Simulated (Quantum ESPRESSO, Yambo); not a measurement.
# SnTe (Fm-3m): a self-consistent loop beyond G0W0, cycle by cycle, part 2 of 2

Wanted: G0W0 and self-consistent gaps of SnTe (Fm-3m).

Quantum ESPRESSO 7.5 and Yambo 5.3.0; PBE and many-body steps on it, plane waves. Known limits of the many-body steps: not at the basis limit; model gap, bands may invert with spin-orbit coupling; no spin-orbit coupling; coarse k mesh.

So far. Step 2 (Empty states on the mesh, 4×4×4 mesh, 115 bands): On this mesh the gap is 0.093 eV. Step 4 (G0W0): The gap on the mesh goes from 0.09 eV to 0.20 eV, a correction of +0.11 eV.

The database entry behind the starting cell differs from later determinations by our own check (about 0.3 % short), so it need not match the best structure at ambient conditions.

### Step 5. evGW0, cycle 1

This step: evGW0 on PBE, plane waves, norm-conserving pseudopotentials.

File gw3.in:

```
HF_and_locXC
gw0
dyson
ppa
em1d
rim_cut
RandQpts= 1000000
RandGvec= 1 RL
EXXRLvcs= 88 Ry
VXCRLvcs= 352 Ry
Chimod= "HARTREE"
% BndsRnXp
 1 | 115 |
%
NGsBlkXp= 11 Ry
% LongDrXp
 1 | 1 | 1 |
%
% GbndRnge
 1 | 115 |
%
DysSolver= "n"
ExtendOut
PPAPntXp= 27.21138 eV
% QPkrange
 1 | 8 | 21 | 26 |
%
GfnQPdb= "E < ./gw2/ndb.QP"
```

Started as:

```sh
$ OMP_NUM_THREADS=1 mpirun -n 4 yambo -F gw3.in -J gw3,gw1_W -C gw3 > gw3.log
```

The program printed:

```text
 Yambo, version 5.3.0

 [02] CORE Variables Setup
 =========================

  [... cell, symmetries and grids as in the set-up ...]

  [02.05] Energies & Occupations
  ==============================

  [X] === General ===
  [X] Electronic Temperature                        :  0.000000  0.000000 [eV K]
  [X] Bosonic    Temperature                        :  0.000000  0.000000 [eV K]
  [X] Finite Temperature mode                       : no
  [X] El. density                                   :  0.73527E+24 [cm-3]
  [X] Fermi Level                                   :  11.48335 [eV]

  [X] === Gaps and Widths ===
  [X] Conduction Band Min                           :  0.093469 [eV]
  [X] Valence Band Max                              :  0.000000 [eV]
  [X] Filled Bands                                  :  23
  [X] Empty Bands                                   :   24  115
  [X] Direct Gap                                    :  0.093469 [eV]
  [X] Direct Gap localized at k                     :  3
  [X] Indirect Gap                                  :  0.093469 [eV]
  [X] Indirect Gap between kpts                     :  3  3
  [X] Last valence band width                       :  3.754438 [eV]
  [X] 1st conduction band width                     :  3.246796 [eV]

 [03] Transferred momenta grid and indexing
 ==========================================

 IBZ Q-points                                      :   8
 BZ  Q-points                                      :   64

 K/Q-points units:
 rlu = crystal or reduced units; cc = cartesian coordinates; iku = interal k-units

 Q [1]          [rlu]:  0.000000  0.000000  0.000000
 Q [2]          [rlu]:  0.78548E-18  0.78548E-18  0.25000
 Q [3]          [rlu]: -0.15710E-17 -0.15710E-17 -0.50000
[...]
[G+QP] Indirect Gap                               :  0.199693 [eV]
  [G+QP] Indirect Gap between kpts                  :  3  3
  [G+QP] Last valence band width                    :  4.016428 [eV]
  [G+QP] 1st conduction band width                  :  3.301422 [eV]

  [coarse-grid] Minimum Bare Gap        [ev]:  0.093469
  [coarse-grid] Minimum Gap Correction  [ev]:  0.106224

  Eqp @ K [1]
  -170.4378 -138.6468 -117.1366 -117.1366 -117.1366  -91.4788  -91.4788  -91.4788
  -39.56214 -39.56214 -39.55854 -39.55854 -39.55854 -23.40173 -23.40173 -23.39715
  -23.39715 -23.39715 -13.67333  -5.01280  -2.31971  -2.31968  -2.31987   3.50112
[...]
Eqp @ K [2]
[...]
Eqp @ K [3]
[...]
Eqp @ K [4]
[...]
Eqp @ K [5]
[...]
[... 2 further k-points ...]
  Eqp @ K [8]
[...]
12.07994  13.69427  16.14726  16.97792  16.97792  17.31738  17.85537  18.40900
   19.30423  19.74248  19.74248  19.98549  21.17512  21.17512  24.15534  24.15534

 [07] Dipoles
 ============

  [07.01] Setup: observables and procedures
  =========================================

 [08] Dynamic Dielectric Matrix (PPA)
 ====================================

   Sc/G bands                                       :    1  115
   Sc/G damping                                     :  0.100000 ev
   Sc bands terminator                              : no
   Sx RL components                                 :   5985

   QP @ state[ 1 ] K range                          :   1   8
   QP @ state[ 1 ] b range                          :  21  26
   GF energies kind                                 : Perdew, Burke & Ernzerhof(X)+Perdew, Burke & Ernzerhof(C)+ E < ./gw2/ndb.QP + @E Fit
   GF WF`s kind                                     : Perdew, Burke & Ernzerhof(X)+Perdew, Burke & Ernzerhof(C)
   Xs energies kind                                 : Perdew, Burke & Ernzerhof(X)+Perdew, Burke & Ernzerhof(C)
   Xs WF`s kind                                     : Perdew, Burke & Ernzerhof(X)+Perdew, Burke & Ernzerhof(C)

 [13] Game Over & Game summary
```

This step gave:

| Property | Result |
| --- | --- |
| quasiparticle gap on the mesh | 0.2035 eV |
| gap of the density functional on the mesh | 0.09347 eV |
| k of the valence top | 0, 0, -0.5 |
| k of the conduction bottom | 0, 0, -0.5 |
| least direct quasiparticle gap on the computed points | 0.2035 eV |
| Z at the valence top | 0.7942 |
| Z at the conduction bottom | 0.7891 |

Against G0W0 in Yambo (4×4×4 mesh, 115 bands, screening to 149.7 eV, Godby-Needs plasmon pole), the gap moves by +0.004 eV.

The program's own table gives 0.226 eV, which is too large where the input levels are shifted: this version takes Σc at the unshifted level E₀, yet steps from the shifted one. The value above is the Newton step from E₀, E₀ + Z(Σc + Σx − Vxc), rebuilt from the printed columns.

### Step 6. evGW, cycle 1

This step: evGW on PBE, plane waves, norm-conserving pseudopotentials.

gw4.in, as its differences from gw3.in of step 5:

```diff
@@ -28 +28,2 @@
 GfnQPdb= "E < ./gw2/ndb.QP"
+XfnQPdb= "E < ./gw2/ndb.QP"
```

Started as:

```sh
$ OMP_NUM_THREADS=1 mpirun -n 4 yambo -F gw4.in -J gw4 -C gw4 > gw4.log
```

The program printed:

```text
 Yambo, version 5.3.0

 [02] CORE Variables Setup
 =========================

  [... cell, symmetries and grids as in the set-up ...]

  [02.05] Energies & Occupations
  ==============================

  [X] === General ===
  [X] Electronic Temperature                        :  0.000000  0.000000 [eV K]
  [X] Bosonic    Temperature                        :  0.000000  0.000000 [eV K]
  [X] Finite Temperature mode                       : no
  [X] El. density                                   :  0.73527E+24 [cm-3]
[...]
Sx RL components                                 :   5985

   QP @ state[ 1 ] K range                          :   1   8
   QP @ state[ 1 ] b range                          :  21  26
   GF energies kind                                 : Perdew, Burke & Ernzerhof(X)+Perdew, Burke & Ernzerhof(C)+ E < ./gw2/ndb.QP + @E Fit
   GF WF`s kind                                     : Perdew, Burke & Ernzerhof(X)+Perdew, Burke & Ernzerhof(C)
   Xs energies kind                                 : Perdew, Burke & Ernzerhof(X)+Perdew, Burke & Ernzerhof(C)
   Xs WF`s kind                                     : Perdew, Burke & Ernzerhof(X)+Perdew, Burke & Ernzerhof(C)

 [15] Game Over & Game summary
```

Numbers from this step:

```yaml
quasiparticle_gap_on_the_mesh: 0.1969 eV
gap_of_the_density_functional_on_the_mesh: 0.09347 eV
k_of_the_valence_top: 0, 0, -0.5
k_of_the_conduction_bottom: 0, 0, -0.5
least_direct_quasiparticle_gap_on_the_computed_points: 0.1969 eV
```

Against G0W0 in Yambo (4×4×4 mesh, 115 bands, screening to 149.7 eV, Godby-Needs plasmon pole), the gap moves by −0.003 eV.

The program's own table gives 0.219 eV, which is too large where the input levels are shifted: this version takes Σc at the unshifted level E₀, yet steps from the shifted one. The value above is the Newton step from E₀, E₀ + Z(Σc + Σx − Vxc), rebuilt from the printed columns.

### Step 7. The runs together

| run | mesh | bands | screening cutoff (eV) | DFT gap (eV) | gap on the mesh (eV) | direct (eV) |
| --- | --- | --- | --- | --- | --- | --- |
| G0W0 | 4×4×4 | 115 | 149.7 | 0.093 | 0.200 | 0.200 |
| evGW0, cycle 1 | 4×4×4 | 115 | 149.7 | 0.093 | 0.203 | 0.203 |
| evGW, cycle 1 | 4×4×4 | 115 | 149.7 | 0.093 | 0.197 | 0.197 |

### Step 8. Outcome

```yaml
g0w0: 0.200 eV
evgw0_cycle_1: 0.203 eV
evgw_cycle_1: 0.197 eV
known_limits: not at the basis limit; model gap, bands may invert with spin-orbit coupling; no spin-orbit coupling; coarse k mesh
```

**Reading.** evGW0 ends at 0.20 eV, +0.004 eV from G0W0. evGW ends at 0.20 eV, −0.003 eV from G0W0. Bands and cutoff are finite, so the gap is not at the basis limit. The miss can reach some tenths of an eV and take either sign; the mesh is an error of its own. The 4×4×4 mesh is coarse for this cell, which bears on the long-range parts of exchange and screening. With atoms this heavy and so narrow a gap, spin-orbit coupling can invert the bands. These scalar-relativistic gaps are then model values, not to be set against experiment, and a spin-orbit change taken from DFT can't simply be added.

[Paths, hosts, dates, memory and timing lines, banners, echoed tables and standing remarks are left out of the program output.]

[Logs are printed without paths, hosts, clocks, repeated set-up lines and the standing remarks that a program may print on its own settings, such as how far it seeks lower states.]

[Runs of the session that timed out or met a known fault of the program may be left out.]

[Hosts, paths, dates, database ids (printed as entryN), source tags and the programs' standing remarks are cut or masked in the printed files.]
